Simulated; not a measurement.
## How ZrO2 (Cubic zirconia) absorbs and reflects light

Aim: the dielectric function of ZrO2 (Cubic zirconia), and the optical constants that follow from it. The cell comes from an older database entry, whose edges can differ from later determinations, mostly by under a per cent.

Method: DFT, PBE, plane-wave PAW, default files, scalar-relativistic, independent-particle optical response without local fields.

The database entry behind the starting cell differs from later determinations by our own check (about 0.5 % short), so it need not match the best structure at ambient conditions.

## 1. The structure

The structure is cubic, space group Fm-3m (No. 225). Conventional cell: a = 5.070 Å, b = 5.070 Å, c = 5.070 Å, α = 90.00°, β = 90.00°, γ = 90.00°. Zr has 8 O at 2.20 Å nearest. O has 4 Zr at 2.20 Å nearest. Farther neighbours and most contacts between anions are not listed.

## 2. Ground state and bands

First the ground state: is it a metal or has it a gap?

This step: DFT, PBE, plane-wave PAW, default files, scalar-relativistic, ground state.

File input.yaml:

```yaml
crystal:
  lattice:
    - [0.0, 2.535, 2.535]
    - [2.535, 0.0, 2.535]
    - [2.535, 2.535, 0.0]
  atoms:
    - { symbol: Zr, position: [0.0, 0.0, 0.0] }
    - { symbol: O, position: [0.75, 0.75, 0.75] }
    - { symbol: O, position: [0.25, 0.25, 0.25] }
kpoints:
  mp_grid: { grid: [8, 8, 8] }
  band_path:
    path:
      - [[0.0, 0.0, 0.0], [0.5, 0.0, 0.5], [0.5, 0.25, 0.75], [0.375, 0.375, 0.75], [0.0, 0.0, 0.0], [0.5, 0.5, 0.5], [0.625, 0.25, 0.625], [0.5, 0.25, 0.75], [0.5, 0.5, 0.5], [0.375, 0.375, 0.75]]
      - [[0.625, 0.25, 0.625], [0.5, 0.0, 0.5]]
    npoints: 5
scf:
  occupations: { method: fermi_dirac, width: 0.05 }
  n_extra_bands: 7
hamiltonian:
  xc: pbe
  pseudopotentials: { kind: paw }
output:
  forces: true
  stress: true
  populations: true
  write_bands: true
```

On the command line:

```bash
> dft run input.yaml --threads 4 --pin off --max-ram 8192MiB --backend cpu --events-out ev --progress --plain --runs-dir out
```

Numbers of over 12 decimals in the logs are rounded to 6 here.

Output:

```text
scf.n_extra_bands = 7 over 12 filled bands (N_el = 24.0): the run solves 19 bands
Engine: dft, x86_64-unknown-linux-gnu
Pseudopotentials: kind: paw
Pseudopotential: Zr, paw, valence charge 12, recommended cutoff 420 eV (normal), Zr.paw
Pseudopotential: O, paw, valence charge 6, recommended cutoff 420 eV (normal), O.paw
Functional definition: PBE
  parameter kappa = 0.804
  parameter beta = 0.066725
  exchange = pbe_x(kappa = kappa, mu = beta*pi^2/3)
  correlation = pbe_c(beta = beta)
Crystal: 3 atoms, lattice volume = 32.581 Å³
Basis set: ecut = 420 eV, 609 PW (Γ), exchange–correlation on 48×48×48 points (8 copies of the dense FFT grid, shifted against one another)
Bands: 19, of which v1, the nominal top of the filled ones, is band 12 counted from 1 (11 counted from 0)
Symmetry: 48 space group operations
Space group: Fm-3m (ITA 225), of the structure as read, at distance tolerance 3.2e-5 Å
k-points: 29 of 512
Non-local potential: Zr, projectors of the file, l = 0: 3, l = 1: 2, l = 2: 2, l = 3: 2
Non-local potential: O, projectors of the file, l = 0: 2, l = 1: 2, l = 2: 1
PAW form: soft (Blöchl's): semilocal exchange-correlation on the pseudo side does not see the compensation charge
PAW one-centre angular grid: Zr, 590 points (default); XC on 64 Gauss nodes
PAW one-centre angular grid: O, 110 points (default); XC on 64 Gauss nodes
Initial density: superposition of atomic densities (neutral atoms: chi_scale 0, normalization atom), corrected by the library's trained network
Initial wavefunctions: pseudopotential atomic-orbital guess
Functional: x = pbe(κ = 0.804, μ = 0.219515), c = pbe(β = 0.066725)
SCF iter   1: F=—  HF=-5323.802096 eV  |F-HF|=—  |Δ(HF+E_count)|=         —  Δρ=2.20e-3  dr2=1.04e-3  ethr=1.77e-3  ⟨swp⟩=5.4  Hψ=2542  notcnv=0  defer=14
preconditioner: auto → none  [insulator: Δε(μ)=3.425 eV  Ē_g=19.681 eV  σ=0.050 eV  W_gap=1.00  n_scr=14 (ndim 8)  ℏωp=30.5 eV  f_vac=0.023  D(μ)=0.00/eV (n_scr^D=0)  ε∞_Penn≈3.4]
SCF iter   2: F=—  HF=-5323.801787 eV  |F-HF|=—  |Δ(HF+E_count)|=   3.09e-4  Δρ=1.45e-3  dr2=5.17e-4  ethr=4.33e-6  ⟨swp⟩=2.1  Hψ=1241  notcnv=0  defer=31
SCF iter   3: F=—  HF=-5323.801695 eV  |F-HF|=—  |Δ(HF+E_count)|=   9.26e-5  Δρ=5.94e-4  dr2=1.80e-5  ethr=2.15e-6  ⟨swp⟩=2.3  Hψ=704  notcnv=0  defer=31
SCF iter   4: F=—  HF=-5323.801644 eV  |F-HF|=—  |Δ(HF+E_count)|=   5.08e-5  Δρ=1.80e-4  dr2=2.00e-6  ethr=7.49e-8  ⟨swp⟩=2.0  Hψ=840  notcnv=0  defer=31
iter 5 did not close the SCF: its close was put off for the readings that it lacked (scf_convergence_deferred on its scf_iter line)
SCF iter   5: F=-5323.801652 eV  HF=-5323.801652 eV  |F-HF|=3.05e-8  |Δ(HF+E_count)|=   8.17e-6  Δρ=1.66e-5  dr2=3.53e-8  ethr=8.34e-9  ⟨swp⟩=2.0  Hψ=859  notcnv=0  defer=31
SCF iter   6: F=-5323.801652 eV  HF=-5323.801652 eV  |F-HF|=2.27e-10  |Δ(HF+E_count)|=   4.23e-8  Δρ=2.52e-6  dr2=1.53e-9  ethr=1.47e-10  ⟨swp⟩=6.1  Hψ=2256  notcnv=0
SCF 1 converged in 6 iterations: F = -5323.801652 eV  dr2 = 1.53e-9
  greatest PAW one-centre occupation: 0.995 electrons in one spin orbital (limit 2), on the Zr atom at site 0 (counted from 0), in its partial waves of l = 0
NSCF: frozen V_eff on 52 k-points
SCF converged after 6 iterations
Free energy (F): -5323.801652 eV
Harris-Foulkes:  -5323.801652 eV  (|F-HF|=2.27e-10)
Internal energy: -5323.801652 eV  (E = F + TS)
E sigma→0 (E₀):  -5323.801652 eV
Fermi energy:    14.061087 eV
--- Per-component energies (eV) ---
  E_band       = -56.252327
  E_kinetic    = 689.111717
  E_local      = -1130.942757  (includes V_loc(G=0)·N_el)
  E_nonlocal   = 171.186960
  E_hartree    = 373.964007
  E_xc         = -312.418216
  E_vxc        = -383.464181  (∫ρ·V_xc dr)
  E_paw        = -3268.957126  (= ΣΔE_a)
  E_vpaw       = -150.076222  (= ΣTr[D̂ρ^β])
  E_aug_tail   = 0.005057  (compensation charges beyond the density's cutoff)
  E_ewald      = -1845.751294
  E_smearing   = -0.000000  (= −TS)
  E_closure    = 0.000000  (closes the sum)
  Σ components = -5323.801652   (vs F -5323.801652, Δ=0.00e0)
--- Forces (eV/Å), atoms counted from 1 ---
  atom   1  Zr    -0.00000000     0.00000000    -0.00000000
  atom   2  O      0.00000000     0.00000000     0.00000000
  atom   3  O      0.00000000     0.00000000    -0.00000000
  max |Σ_I F_I| component: 8.10e-18 eV/Å
--- Stress (GPa, compression-positive) ---
        6.758797      -0.000000       0.000000
       -0.000000       6.758797      -0.000000
        0.000000      -0.000000       6.758797
  P = ⅓ Tr σ = 6.7588 GPa (67.588 kbar)
--- Band table (eV; the first three rows and the last of 29) ---
  k-point 0: bands = [... 8 lower, 7.0461, 11.8101, 11.8101, 11.8101, 15.7383, 15.7383, 19.0149, 21.8530, ... 3 higher]
  k-point 1: bands = [... 8 lower, 7.4743, 11.4411, 11.5270, 11.5270, 16.0295, 16.0295, 19.4809, 21.3282, ... 3 higher]
  k-point 2: bands = [... 8 lower, 8.4798, 10.7065, 11.0337, 11.0337, 16.4478, 16.4478, 19.2558, 21.1863, ... 3 higher]
  k-point 28: bands = [... 8 lower, 9.9492, 9.9492, 10.9535, 12.1406, 16.8435, 16.9884, 18.7376, 18.7376, ... 3 higher]
--- Löwdin populations: 3 sites ---
  site symbol       q [e]
     0     Zr     10.5283
     1      O      6.6852
     2      O      6.6852
  spilling = 0.004222 (of n_electrons = 24.000000)
```

Elapsed: 1.8 s, on 4 threads of Intel Xeon Platinum 8375C at 2.90GHz (Ice Lake), shared host; peak memory 0.38 GiB; 2.8 s of CPU time.

Reading the cycles: dr2 is the Hartree energy of the density residual (eV), the measure of convergence; HF is the Harris–Foulkes estimate of the energy, which meets the free energy F at convergence.

This step gave:

```
free energy                  : -5323.8017 eV
Fermi energy                 : 14.06 eV
gap by band count            : 3.393 eV
electrons                    : 24
symmetry operations          : 48
pressure                     : 6.759 GPa
gap on the k-mesh            : 3.393 eV
volume                       : 32.58 Å³
gap on the path              : 3.393 eV
least direct gap on the path : 3.844 eV
```

There is a gap, 3.39 eV on the path, so no carriers' term is needed. The cell is left with a pressure of 6.8 GPa, as it stands unrelaxed at this level.

The electronic bands at the labelled points (eV, zero at the Fermi level; v1 is the highest filled band, c1 the lowest empty one):

```tsv
point	v4	v3	v2	v1	c1	c2	c3	c4
Γ	-7.01	-2.25	-2.25	-2.25	1.68	1.68	4.95	7.79
0.60 of the way	-5.97	-3.98	-2.42	-2.42	2.49	2.53	6.01	6.03
X	-4.88	-3.24	-3.24	-1.72	2.13	3.08	4.22	5.67
0.60 of the way	-4.57	-3.61	-3.16	-1.84	2.49	3.05	4.37	5.15
W	-4.11	-4.11	-3.11	-1.92	2.78	2.93	4.68	4.68
0.60 of the way	-4.55	-3.95	-2.98	-2.02	2.48	3.05	4.55	5.01
K	-4.81	-3.95	-2.93	-2.05	2.36	3.09	4.55	5.09
0.60 of the way	-5.51	-3.71	-3.48	-2.18	2.13	2.63	5.50	6.39
Γ	-7.01	-2.25	-2.25	-2.25	1.68	1.68	4.95	7.79
0.60 of the way	-5.16	-3.63	-3.18	-3.18	2.45	2.45	4.86	7.00
L	-4.26	-4.20	-3.37	-3.37	2.33	2.33	4.47	6.87
0.60 of the way	-5.31	-3.79	-3.02	-2.75	2.37	2.83	4.55	5.65
U	-4.81	-3.95	-2.93	-2.05	2.36	3.09	4.55	5.09
0.40 of the way	-4.55	-3.95	-2.98	-2.02	2.48	3.05	4.55	5.01
W	-4.11	-4.11	-3.11	-1.92	2.78	2.93	4.68	4.68
0.60 of the way	-5.03	-3.66	-3.37	-2.88	2.40	2.63	4.50	6.01
L	-4.26	-4.20	-3.37	-3.37	2.33	2.33	4.47	6.87
0.40 of the way	-4.95	-3.58	-3.58	-2.92	2.36	2.59	4.49	6.15
K	-4.81	-3.95	-2.93	-2.05	2.36	3.09	4.55	5.09
jump to U	-4.81	-3.95	-2.93	-2.05	2.36	3.09	4.55	5.09
0.40 of the way	-4.86	-3.52	-3.12	-1.81	2.29	3.09	4.32	5.37
X	-4.88	-3.24	-3.24	-1.72	2.13	3.08	4.22	5.67
```

## 3. Spectrum

The spectrum is a sum over vertical transitions between filled and empty bands at the fixed density, so many empty bands are needed.

This step: DFT, PBE, plane-wave PAW, default files, scalar-relativistic, independent-particle optical response without local fields.

input.yaml, the sections that differ from step 2:

```yaml
kpoints:
  mp_grid: { grid: [8, 8, 8] }
scf:
  occupations: { method: fixed }
output:
  optics:
    e_range: [0, 14]
    de: 0.05
    sigma: 0.1
    nscf_kmesh: { grid: [8, 8, 8] }
    bands: { spectra_wanted_up_to: 14 }
# crystal, hamiltonian: as in step 2
```

Output:

```text
[...]
Crystal: 3 atoms, lattice volume = 32.581 Å³
Basis set: ecut = 420 eV, 609 PW (Γ)
Bands: 16, of which v1, the nominal top of the filled ones, is band 12 counted from 1 (11 counted from 0)
Symmetry: 48 space group operations
[...]
k-points: 29 of 512
[...]
SCF iter   1: F=—  HF=-5323.802494 eV  |F-HF|=—  |Δ(HF+E_count)|=         —  Δρ=2.19e-3  dr2=1.01e-3  ethr=1.77e-3  ⟨swp⟩=4.0  Hψ=2024  notcnv=0  defer=58
[...]
SCF iter   8: F=-5323.801809 eV  HF=-5323.801809 eV  |F-HF|=1.82e-12  |Δ(HF+E_count)|=  2.00e-11  Δρ=7.04e-8  dr2=8.16e-13  ethr=1.00e-12  ⟨swp⟩=2.9  Hψ=1919  notcnv=0
SCF 1 converged in 8 iterations: F = -5323.801809 eV  dr2 = 8.16e-13
[...]
NSCF: frozen V_eff on 29 k-points
output.optics: what the bands over the 25 summed would add to eps1, eps2 and the energy-loss function is held between a lower and an upper bound (12 Lanczos steps). eps1, eps2 and their loss function (loss_summed_bands) are given on every row as the summed bands alone make them. Along an axis, on a row where the two bounds hold the loss function to about 1 % of the greater of itself and 0.5 % of |1/eps|, its cell (loss_completed) is given, with the completed eps1 and eps2 that it is formed of (a cell that is left empty reads nan in the table and null in the record). The two bounds hold it so along every axis on all 281 rows up to 14.000 eV. [rest of the remark cut]
SCF converged after 8 iterations
Free energy (F): -5323.801809 eV
[...]
Internal energy: -5323.801809 eV  (E = F + TS)
E sigma→0 (E₀):  -5323.801809 eV
Fermi energy:    12.345567 eV
[...]
--- Band table (eV; the first three rows and the last of 29) ---
  k-point 0: bands = [... 8 lower, 7.0461, 11.8101, 11.8101, 11.8101, 15.7383, 15.7383, 19.0150, 21.8533]
  k-point 1: bands = [... 8 lower, 7.4743, 11.4411, 11.5270, 11.5270, 16.0295, 16.0295, 19.4810, 21.3285]
  k-point 2: bands = [... 8 lower, 8.4798, 10.7065, 11.0337, 11.0337, 16.4479, 16.4479, 19.2560, 21.1866]
  k-point 28: bands = [... 8 lower, 9.9492, 9.9492, 10.9535, 12.1406, 16.8435, 16.9884, 18.7379, 18.7379]
```

Elapsed: 3.1 s, on 4 threads; peak memory 0.64 GiB.

Numbers from this step:

```
electronic dielectric constant ε∞, mean over x, y and z (by symmetry where fewer were run) : 5.902
absorption onset, first axis (α over 10⁴ cm⁻¹, or the direct gap if that lies higher)      : 3.855 eV
main peak of Im epsilon, first axis                                                        : 8.655 eV
least direct gap on the mesh                                                               : 3.844 eV
bands summed                                                                               : 25
spectra valid up to                                                                        : 21.86 eV
program's estimate of the k-sum error in Im epsilon                                        : 0.17 %
electrons in the f-sum                                                                     : 15.69
```

Table of Im ε, any direction by photon energy; read off at these points:

```tsv
photon energy (eV)	Im ε, any direction
3.50	0
4.00	1.38
4.50	3.60
5.00	3.93
5.50	5.02
6.00	5.07
6.50	5.80
7.00	6.90
7.50	10.3
8.00	12.1
8.20	12.3
8.50	10.9
8.65	12.5
9.00	7.43
9.50	4.89
10.00	4.45
10.50	4.00
10.60	4.50
11.00	3.48
11.50	2.20
12.00	1.57
12.50	1.04
13.00	0.402
13.50	0.300
14.00	0.412
```

Re ε, any direction against photon energy:

```tsv
photon energy (eV)	Re ε, any direction
0.0	5.90
0.5	5.92
1.0	6.00
1.5	6.12
2.0	6.32
2.5	6.61
3.0	7.07
3.5	7.88
4.0	10.3
4.5	8.40
5.0	8.29
5.5	7.31
6.0	7.87
6.5	7.21
7.0	8.83
7.5	6.53
8.0	3.58
8.5	0.284
9.0	-4.34
9.5	-2.68
10.0	-1.84
10.5	-0.969
11.0	-2.45
11.5	-2.16
12.0	-1.46
12.5	-1.46
13.0	-0.729
13.5	-0.00294
14.0	0.533
```

Table of reflectivity at normal incidence, any direction by photon energy; read off at these points:

photon energy (eV), reflectivity at normal incidence, any direction (%) and a bar:
```
     0.00       17.4 #######
     0.50       17.4 #######
     1.00       17.6 #######
     1.50       18.0 #######
     2.00       18.6 ########
     2.50       19.4 ########
     3.00       20.6 #########
     3.50       22.5 ##########
     4.00       27.8 ############
     4.50       26.3 ############
     5.00       26.5 ############
     5.50       26.9 ############
     6.00       27.7 ############
     6.50       28.2 #############
     7.00       31.7 ##############
     7.50       36.6 #################
     8.00       41.1 ###################
     8.50       43.2 ####################
     9.00       53.4 ##########################
     9.50       46.4 ######################
    10.00       40.9 ###################
    10.50       34.2 ################
    11.00       46.8 ######################
    11.50       50.1 ########################
    11.70       51.5 #########################
    12.00       45.8 ######################
    12.50       54.7 ##########################
    12.90       61.6 ##############################
    13.00       60.2 #############################
    13.50       25.5 ###########
    14.00        3.7
```

Table of refractive index n and extinction k by photon energy:

```tsv
photon energy (eV)	n	k
0.0	2.43	0
0.5	2.43	0
1.0	2.45	0
1.5	2.47	0
2.0	2.51	0
2.5	2.57	0
3.0	2.66	0
3.5	2.81	0
4.0	3.21	0.215
4.5	2.96	0.608
5.0	2.95	0.666
5.5	2.84	0.883
6.0	2.93	0.864
6.5	2.87	1.01
7.0	3.17	1.09
7.5	3.06	1.68
8.0	2.85	2.13
8.5	2.37	2.31
9.0	1.46	2.54
9.5	1.20	2.03
10.0	1.22	1.82
10.5	1.25	1.59
11.0	0.952	1.83
11.5	0.678	1.62
12.0	0.586	1.34
12.5	0.409	1.28
13.0	0.227	0.883
13.5	0.386	0.389
14.0	0.777	0.265
```

The loss function −Im 1/ε at q → 0, any direction has structure finer than the step of the table below, so its rows give means over 0.5 eV, whole bins alone (the curve runs from 0 to 14 eV). Peaks (eV: height): 13.50: 3.33.

Loss function −Im 1/ε at q → 0, any direction against energy loss; means over each step:

```tsv
energy loss (eV)	loss function −Im 1/ε at q → 0, any direction
3.5	3.7e-6
4.0	0.0134
4.5	0.0407
5.0	0.0463
5.5	0.0595
6.0	0.0602
6.5	0.0668
7.0	0.0587
7.5	0.0698
8.0	0.0756
8.5	0.0849
9.0	0.102
9.5	0.158
10.0	0.193
10.5	0.219
11.0	0.194
11.5	0.230
12.0	0.323
12.5	0.340
13.0	0.676
13.5	2.56
```

From ε follow the optical constants at some laser and lamp lines:

```tsv
wavelength (nm)	n	k	R (%)	1/α
1064	2.46	0.000	17.7	over 1 mm
800	2.48	0.000	18.1	over 1 mm
633	2.51	0.000	18.5	over 1 mm
532	2.55	0.000	19.1	over 1 mm
450	2.61	0.000	19.9	over 1 mm
405	2.67	0.000	20.7	over 1 mm
308	3.21	0.255	27.9	96 nm
```

Rows near the edge hang on the gap, which this functional as a rule makes too small, and phonon-assisted absorption is left out.

A film 1 µm thick would pass 68 % of daylight and look colourless, dimmed by reflection in transmission (x = 0.315, y = 0.331).

The f-sum over the summed bands holds 15.7 of the cell's 24 electrons outside the frozen cores, 12 of which lie in bands more than 12 eV below the Fermi level, whose transitions come at higher energies. Up to 14 eV the strength has a mean oscillator energy of 7.7 eV, and these transitions give 83 % of ε∞ − 1 along x; the rest comes from higher ones.

## 4. Results

* gap on the path: 3.39 eV
* least direct gap on the path: 3.84 eV
* electronic dielectric constant ε∞, mean over x, y and z (by symmetry where fewer were run) (independent particles): 5.90
* absorption onset, first axis (α over 10⁴ cm⁻¹, or the direct gap if that lies higher): 3.85 eV
* main peak of Im epsilon, first axis: 8.65 eV

**Reading.** At this level (PBE, independent particles) ZrO2 has ε∞ = 5.90 and n = 2.44 at 1550 nm; absorption sets in near 3.9 eV, and Im ε peaks at 8.7 eV. The gap is indirect (3.39 eV), so absorption without phonons can begin only at the direct gap of 3.84 eV. Absorption passes 10⁴ cm⁻¹ from the direct gap on, 3.84 eV, in the ultraviolet, so the visible is passed. Distinct maxima of Im ε, read by a parabola through the highest points, lie at 5.44 eV (5.1), 8.21 eV (12), 8.65 eV (13) and 10.62 eV (4.5). The f-sum over the summed bands holds 15.7 of the cell's 24 electrons outside the frozen cores, 12 of which lie in bands more than 12 eV below the Fermi level, whose transitions come at higher energies. Up to 14 eV the strength has a mean oscillator energy of 7.7 eV, and these transitions give 83 % of ε∞ − 1 along x; the rest comes from higher ones. A film 1 µm thick would pass 68 % of daylight and look colourless, dimmed by reflection in transmission (x = 0.315, y = 0.331). Excitons and phonon-assisted transitions are missing, and so are local fields; PBE gaps are as a rule too small, which pulls the onset down and ε∞ up. In the base run ε includes the program's bounded estimate of what the bands above those summed add.

[Logs are printed without paths, hosts, clocks, repeated set-up lines and the standing remarks that a program may print on its own settings, such as how far it seeks lower states.]

[Hosts, paths, dates, database ids (printed as entryN), source tags and the programs' standing remarks are cut or masked in the printed files.]
